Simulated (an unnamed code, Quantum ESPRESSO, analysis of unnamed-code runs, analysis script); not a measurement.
**Na2MoO4 (Fd-3m):V_Na, transition levels from a 56-atom cell (Quantum ESPRESSO)**

Aim: transition levels and formation energies of V_Na in Na2MoO4 (Fd-3m), from a cell of 56 host atoms with 1 Na taken out.

Main program and level: Quantum ESPRESSO 7.5; Quantum ESPRESSO plane-wave DFT, PBEsol, GBRV 1.5 PBEsol potentials.

**1. The structure**

The cell holds 55 atoms: 15 Na, 8 Mo and 32 O. Cell: a = 9.086 Å, b = 9.086 Å, c = 9.086 Å, α = 90.0°, β = 90.0°, γ = 90.0°. It derives from Na2MoO4 (space group Fd-3m). Nearest the centre at fractional (0.375, 0.625, 0.875): O24 at 2.39 Å, O53 at 2.39 Å, O33 at 2.39 Å, O29 at 2.39 Å, O43 at 2.39 Å, O49 at 2.39 Å, Na4 at 3.21 Å, Na7 at 3.21 Å.

As a file:

```xyz
55
Lattice="9.0857 0.0000 0.0000 0.0000 9.0857 0.0000 0.0000 0.0000 9.0857" Properties=species:S:1:pos:R:3 pbc="T T T"
Na    1.1357    1.1357    1.1357
Na    1.1357    5.6786    5.6786
Na    5.6786    1.1357    5.6786
Na    5.6786    5.6786    1.1357
Na    1.1357    3.4071    3.4071
Na    1.1357    7.9500    7.9500
Na    5.6786    3.4071    7.9500
Na    5.6786    7.9500    3.4071
Na    3.4071    3.4071    1.1357
Na    3.4071    7.9500    5.6786
Na    7.9500    3.4071    5.6786
Na    7.9500    7.9500    1.1357
Na    3.4071    1.1357    3.4071
Na    7.9500    1.1357    7.9500
Na    7.9500    5.6786    3.4071
Mo    0.0000    0.0000    4.5429
Mo    0.0000    4.5429    0.0000
Mo    4.5429    0.0000    0.0000
Mo    4.5429    4.5429    4.5429
Mo    2.2714    2.2714    6.8143
Mo    2.2714    6.8143    2.2714
Mo    6.8143    2.2714    2.2714
Mo    6.8143    6.8143    6.8143
O     3.2959    3.2959    7.8388
O     3.2959    7.8388    3.2959
O     7.8388    3.2959    3.2959
O     7.8388    7.8388    7.8388
O     3.5184    1.0245    1.0245
O     3.5184    5.5674    5.5674
O     8.0612    1.0245    5.5674
O     8.0612    5.5674    1.0245
O     1.0245    1.0245    3.5184
O     1.0245    5.5674    8.0612
O     5.5674    1.0245    8.0612
O     5.5674    5.5674    3.5184
O     1.0245    3.5184    1.0245
O     1.0245    8.0612    5.5674
O     5.5674    3.5184    5.5674
O     5.5674    8.0612    1.0245
O     1.2469    1.2469    7.8388
O     1.2469    5.7898    3.2959
O     5.7898    1.2469    3.2959
O     5.7898    5.7898    7.8388
O     1.2469    3.2959    5.7898
O     1.2469    7.8388    1.2469
O     5.7898    3.2959    1.2469
O     5.7898    7.8388    5.7898
O     3.5184    3.5184    3.5184
O     3.5184    8.0612    8.0612
O     8.0612    3.5184    8.0612
O     8.0612    8.0612    3.5184
O     3.2959    1.2469    5.7898
O     3.2959    5.7898    1.2469
O     7.8388    1.2469    1.2469
O     7.8388    5.7898    5.7898
```

Known beforehand: the electronic dielectric constant, 2.94, and the static one, 6.43, computed on the host (DFPT, PBEsol (unnamed code)).

The cell's shortest repeat is 9.1 Å.

**2. Quantum ESPRESSO: the charge states**

Each charge needs its own total energy at its own relaxed structure. Quantum ESPRESSO starts from the structures that the unnamed code relaxed in the same cell. A uniform background keeps charged cells neutral.

Method: Quantum ESPRESSO plane-wave DFT, PBEsol, GBRV 1.5 PBEsol potentials. One state in full; the table below says how the others differ.

pw.in

```
&CONTROL
  calculation = 'relax'
  prefix = 'pwscf'
  outdir = './tmp'
  pseudo_dir = './pseudo'
  tprnfor = .true.
  disk_io = 'low'
  nstep = 70
  forc_conv_thr = 0.00078
  etot_conv_thr = 0.0001
/
&SYSTEM
  ibrav = 0
  A = 9.08573038
  nat = 55
  ntyp = 3
  ecutwfc = 40
  ecutrho = 324
  nbnd = 224
  occupations = 'fixed'
  tot_charge = -1
  nosym = .true.
/
&ELECTRONS
  conv_thr = 6d-08
  electron_maxstep = 100
  mixing_beta = 0.5
/
&IONS
  ion_dynamics = 'bfgs'
/
ATOMIC_SPECIES
Na    22.9898 na_pbesol_v1.5.uspp.F.UPF
Mo    95.9500 mo_pbesol_v1.uspp.F.UPF
O     15.9990 o_pbesol_v1.2.uspp.F.UPF
CELL_PARAMETERS alat
   1.0000000004    0.0000000000    0.0000000000
   0.0000000000    1.0000000004    0.0000000000
   0.0000000000    0.0000000000    1.0000000004
ATOMIC_POSITIONS alat
Na     0.1264137681    0.1243896495    0.1242034578
Na     0.1354317644    0.6184991187    0.6358180738
[... 1 atom line left out ...]
Na     0.6147529676    0.6303426226    0.1151994111
[... 1 atom line left out ...]
Na     0.1355010140    0.8640619171    0.8814529835
Na     0.6147625965    0.3847630747    0.8695485950
[... 1 atom line left out ...]
Na     0.3691454532    0.3847317113    0.1151534072
Na     0.3810655406    0.8641115645    0.6358448365
[... 13 atom lines left out ...]
O      0.3604828458    0.3485859742    0.8608541014
[... 4 atom lines left out ...]
O      0.3897042565    0.6097949137    0.5996512983
[... 3 atom lines left out ...]
O      0.0992608690    0.6097560689    0.8901201372
[... 9 atom lines left out ...]
O      0.6509978026    0.6390832003    0.8609035698
[... 5 atom lines left out ...]
O      0.3897719395    0.9002121491    0.8901250862
[... 3 atom lines left out ...]
O      0.3604435820    0.6390404239    0.1513654018
[... 1 atom line left out ...]
O      0.8698346929    0.6380142120    0.6341713334
K_POINTS crystal
1
0.25 0.25 0.25 1.0
```

pp_potential.in

```
&INPUTPP
  prefix = 'pwscf'
  outdir = './tmp'
  filplot = 'potential.dat'
  plot_num = 11
/
&PLOT
  nfile = 1
  filepp(1) = 'potential.dat'
  iflag = 3
  output_format = 6
  fileout = 'potential.cube'
/
```

Run with:

```console
> OMP_NUM_THREADS=1 mpirun -n 2 pw.x -in pw.in > pw.out
> OMP_NUM_THREADS=1 mpirun -n 2 pp.x -in pp_potential.in > pp_potential.out
```

The log of the run:

```text
[shortened: banners, details of potentials and solvers, and blank lines are left out]
     bravais-lattice index     =            0
     lattice parameter (alat)  =      17.1695  a.u.
     unit-cell volume          =    5061.4638 (a.u.)^3
     number of atoms/cell      =           55
     number of atomic types    =            3
     number of electrons       =       440.00
     number of Kohn-Sham states=          224
     kinetic-energy cutoff     =      40.0000  Ry
     charge density cutoff     =     324.0000  Ry
     scf convergence threshold =      6.0E-08
     mixing beta               =       0.5000
     number of iterations used =            8  plain     mixing
     energy convergence thresh.=      1.0E-04
     force convergence thresh. =      7.8E-04
     Exchange-correlation= SLA  PW   PSX  PSC
                           (   1   4  10   8   0   0   0)
     nstep                     =           70
     crystal axes: (cart. coord. in units of alat)
               a(1) = (   1.000000   0.000000   0.000000 )
               a(2) = (   0.000000   1.000000   0.000000 )
               a(3) = (   0.000000   0.000000   1.000000 )
     PseudoPot. # 1 for Na read from file:
     na_pbesol_v1.5.uspp.F.UPF
     Pseudo is Ultrasoft, Zval =  9.0
[...]
PseudoPot. # 2 for Mo read from file:
     mo_pbesol_v1.uspp.F.UPF
     Pseudo is Ultrasoft + core correction, Zval = 14.0
[...]
PseudoPot. # 3 for O  read from file:
     o_pbesol_v1.2.uspp.F.UPF
     Pseudo is Ultrasoft + core correction, Zval =  6.0
[...]
atomic species   valence    mass     pseudopotential
     Na                9.00    22.98980     Na( 1.00)
[...]
Forces acting on atoms (cartesian axes, Ry/au):
     atom    1 type  1   force =    -0.00003290    0.00001772    0.00002615
[...]
Total force =     0.004864     Total SCF correction =     0.000668
[...]
number of scf cycles    =   1
     number of bfgs steps    =   0
     energy             new  =   -3576.6823249553 Ry
     new trust radius        =       0.0012174347 bohr
[...]
ATOMIC_POSITIONS (alat)
Na               0.1264118520        0.1243906817        0.1242049811
[...]
Self-consistent Calculation
     iteration #  1     ecut=    40.00 Ry     beta= 0.50
     total energy              =   -3576.68233016 Ry
     estimated scf accuracy    <       0.00001199 Ry
     iteration #  2     ecut=    40.00 Ry     beta= 0.50
[...]
total energy              =   -3576.68233460 Ry
     estimated scf accuracy    <       0.00000009 Ry
     iteration #  5     ecut=    40.00 Ry     beta= 0.50
[...]
k = 0.2500 0.2500 0.2500 ( 21641 PWs)   bands (ev):
   -56.3918 -56.3914 -56.2765 -56.2763 -56.2762 -56.2760 -56.2758 -56.2757
[...]
highest occupied, lowest unoccupied level (ev):     3.8869    8.3704
!    total energy              =   -3576.68233460 Ry
     estimated scf accuracy    <       0.00000006 Ry
[...]
convergence has been achieved in   5 iterations
     Forces acting on atoms (cartesian axes, Ry/au):
     atom    1 type  1   force =    -0.00001457    0.00001295    0.00000801
[...]
Total force =     0.002770     Total SCF correction =     0.000657
[...]
bfgs converged in   2 scf cycles and   1 bfgs steps
[...]
End of BFGS Geometry Optimization
     Final energy             =   -3576.6823345988 Ry
[...]
ATOMIC_POSITIONS (alat)
Na               0.1264118520        0.1243906817        0.1242049811
[...]
JOB DONE.
```

The job ended after 6.1 min (2 MPI ranks of Arm Neoverse V2, shared host; peak memory 2 GiB).

The runs, on 2 MPI ranks of Arm Neoverse V2, shared host:

```
charge  moment held (μB)                k-points   occupations    outcome  force calls  largest force component (eV/Å)     time
    −1           no spin  one point at (¼, ¼, ¼)         fixed  converged            2                           0.016  6.1 min
    +1           no spin  one point at (¼, ¼, ¼)  0.01 eV wide  converged            2                          0.0086   14 min
     0                 1  one point at (¼, ¼, ¼)         fixed  converged            2                          0.0095   21 min
    +1                 2  one point at (¼, ¼, ¼)  0.01 eV wide  converged            2                           0.012   19 min
```

**3. Corrections and levels**

A charged cell interacts with its periodic copies and the background. The energy of a point charge, screened by the host's static dielectric constant, removes the leading part. The potential at far atoms (Gaussian weight of 0.7 Å), less the host's and less the model's, gives a shift, which enters times the charge.

The host is the defect-free supercell at the same k-points; band edges come from the unit cell, dense mesh. Chemical potentials: Mo (bcc), Na (bcc) and O (O2 molecule), in the same program.

Quantum ESPRESSO, by state, in eV:

```
charge  moment (μB)  energy over the host, electrons at the valence top  point-charge term  shift at far sites  its spread  correction
    −1            0                                             1299.53              0.350              -0.110       0.031       0.460
     0            1                                             1299.76              0.000              -0.233       0.030       0.000
    +1            0                                             1300.09              0.350              -0.371       0.081      -0.021
    +1            2                                             1300.01              0.350              -0.362       0.066      -0.013
```

Potentials at atomic sites for charge −1, some of the atoms:

```
atom  distance from the model charge, at the starting site (Å)  potential less the host's (eV)  point-charge model (eV)
 O49                                                     2.507                          -0.224                    0.237
 O43                                                     2.514                          -0.222                    0.235
Na10                                                     3.073                          -0.159                    0.086
 Na4                                                     3.084                          -0.159                    0.084
Mo18                                                     3.847                          -0.194                   -0.020
Mo17                                                     3.853                          -0.193                   -0.020
 O47                                                     3.908                          -0.121                   -0.046
 O38                                                     3.913                          -0.121                   -0.047
 O37                                                     4.119                          -0.367                   -0.069
 O35                                                     4.999                          -0.168                   -0.084
 O55                                                     5.002                          -0.168                   -0.084
 O50                                                     5.005                          -0.171                   -0.084
 O41                                                     5.007                          -0.169                   -0.084
 Na8                                                     5.549                          -0.284                   -0.130
Na12                                                     5.553                          -0.285                   -0.130
Mo22                                                     5.903                          -0.291                   -0.171
Na15                                                     6.421                          -0.212                   -0.144
 O51                                                     6.703                          -0.307                   -0.173
 O42                                                     6.715                          -0.305                   -0.173
```

Levels between the charges obtained, the lowest state of each, in eV from the valence top:

```
 level  corrected  uncorrected
(+1/0)     -0.244       -0.256
(0/−1)      0.237       -0.223
```

Chemical potentials of the elements' reference phases in the same program. Formation energy by charge state (elemental references; gap 4.46 eV):

```
charge  at valence top (eV)  at conduction bottom (eV)  correction included (eV)
    +1                 5.22                       9.68                     -0.01
     0                 4.98                       4.98                      0.00
    −1                 5.21                       0.75                      0.46
```

```csv
Fermi level (eV),lowest formation energy (eV)
0.00,4.98
0.41,4.81
0.81,4.40
1.22,4.00
1.62,3.59
2.03,3.19
2.43,2.78
2.84,2.37
3.24,1.97
3.65,1.56
4.05,1.16
4.46,0.75
```

**4. Summary of results**

- gap of the host: 4.46 eV
- formation energy at charge minus 1, Fermi level at the valence top, the exchanged atoms from their elements: 5.21 eV

What this shows: With Quantum ESPRESSO, V_Na has (0/−1) at 0.24 eV from the valence top, in doubt (see the remarks), in a gap of 4.46 eV (charges −1 to +1 were run). The largest correction, 0.460 eV at charge −1, is 0.350 eV from the point charge and 0.110 eV from the shift. Of the steps between neighbouring charges, (+1/0) (-0.24 eV) lies outside the gap. Where such a step puts a carrier into a host band, it costs more at these k-points than at the band edge (no band-filling term is applied), and its value means little; where the carrier stays bound, the too small gap or a large relaxation puts the step outside. (0/−1) stands at 0.24 eV corrected and at 0.01 eV with the shift of the neutral cell alone; the second value is within 0.25 eV of a band edge or past it. The correction assumes a bound carrier. At charge 0 and +1 the lowest empty level stands within 0.1 eV of the host's valence top or under it, so that hole isn't clearly bound. Limits: one k-point off the zone centre stands for the whole zone; PBEsol makes the gap too small and tends to spread out bound carriers.

[Logs are printed without paths, hosts, clocks, repeated set-up lines and the standing remarks that a program may print on its own settings, such as how far it seeks lower states.]

[Hosts, paths, dates, database ids (printed as entryN), source tags and the programs' standing remarks are cut or masked in the printed files.]

[Where a table of states has a column of steps, it counts the stored structures, which are thinned; the runs took as many ionic steps or more.]

[For some hosts the program warned that the k-mesh of the response run may be too coarse for force constants and the static dielectric constant; such warnings are not shown here.]
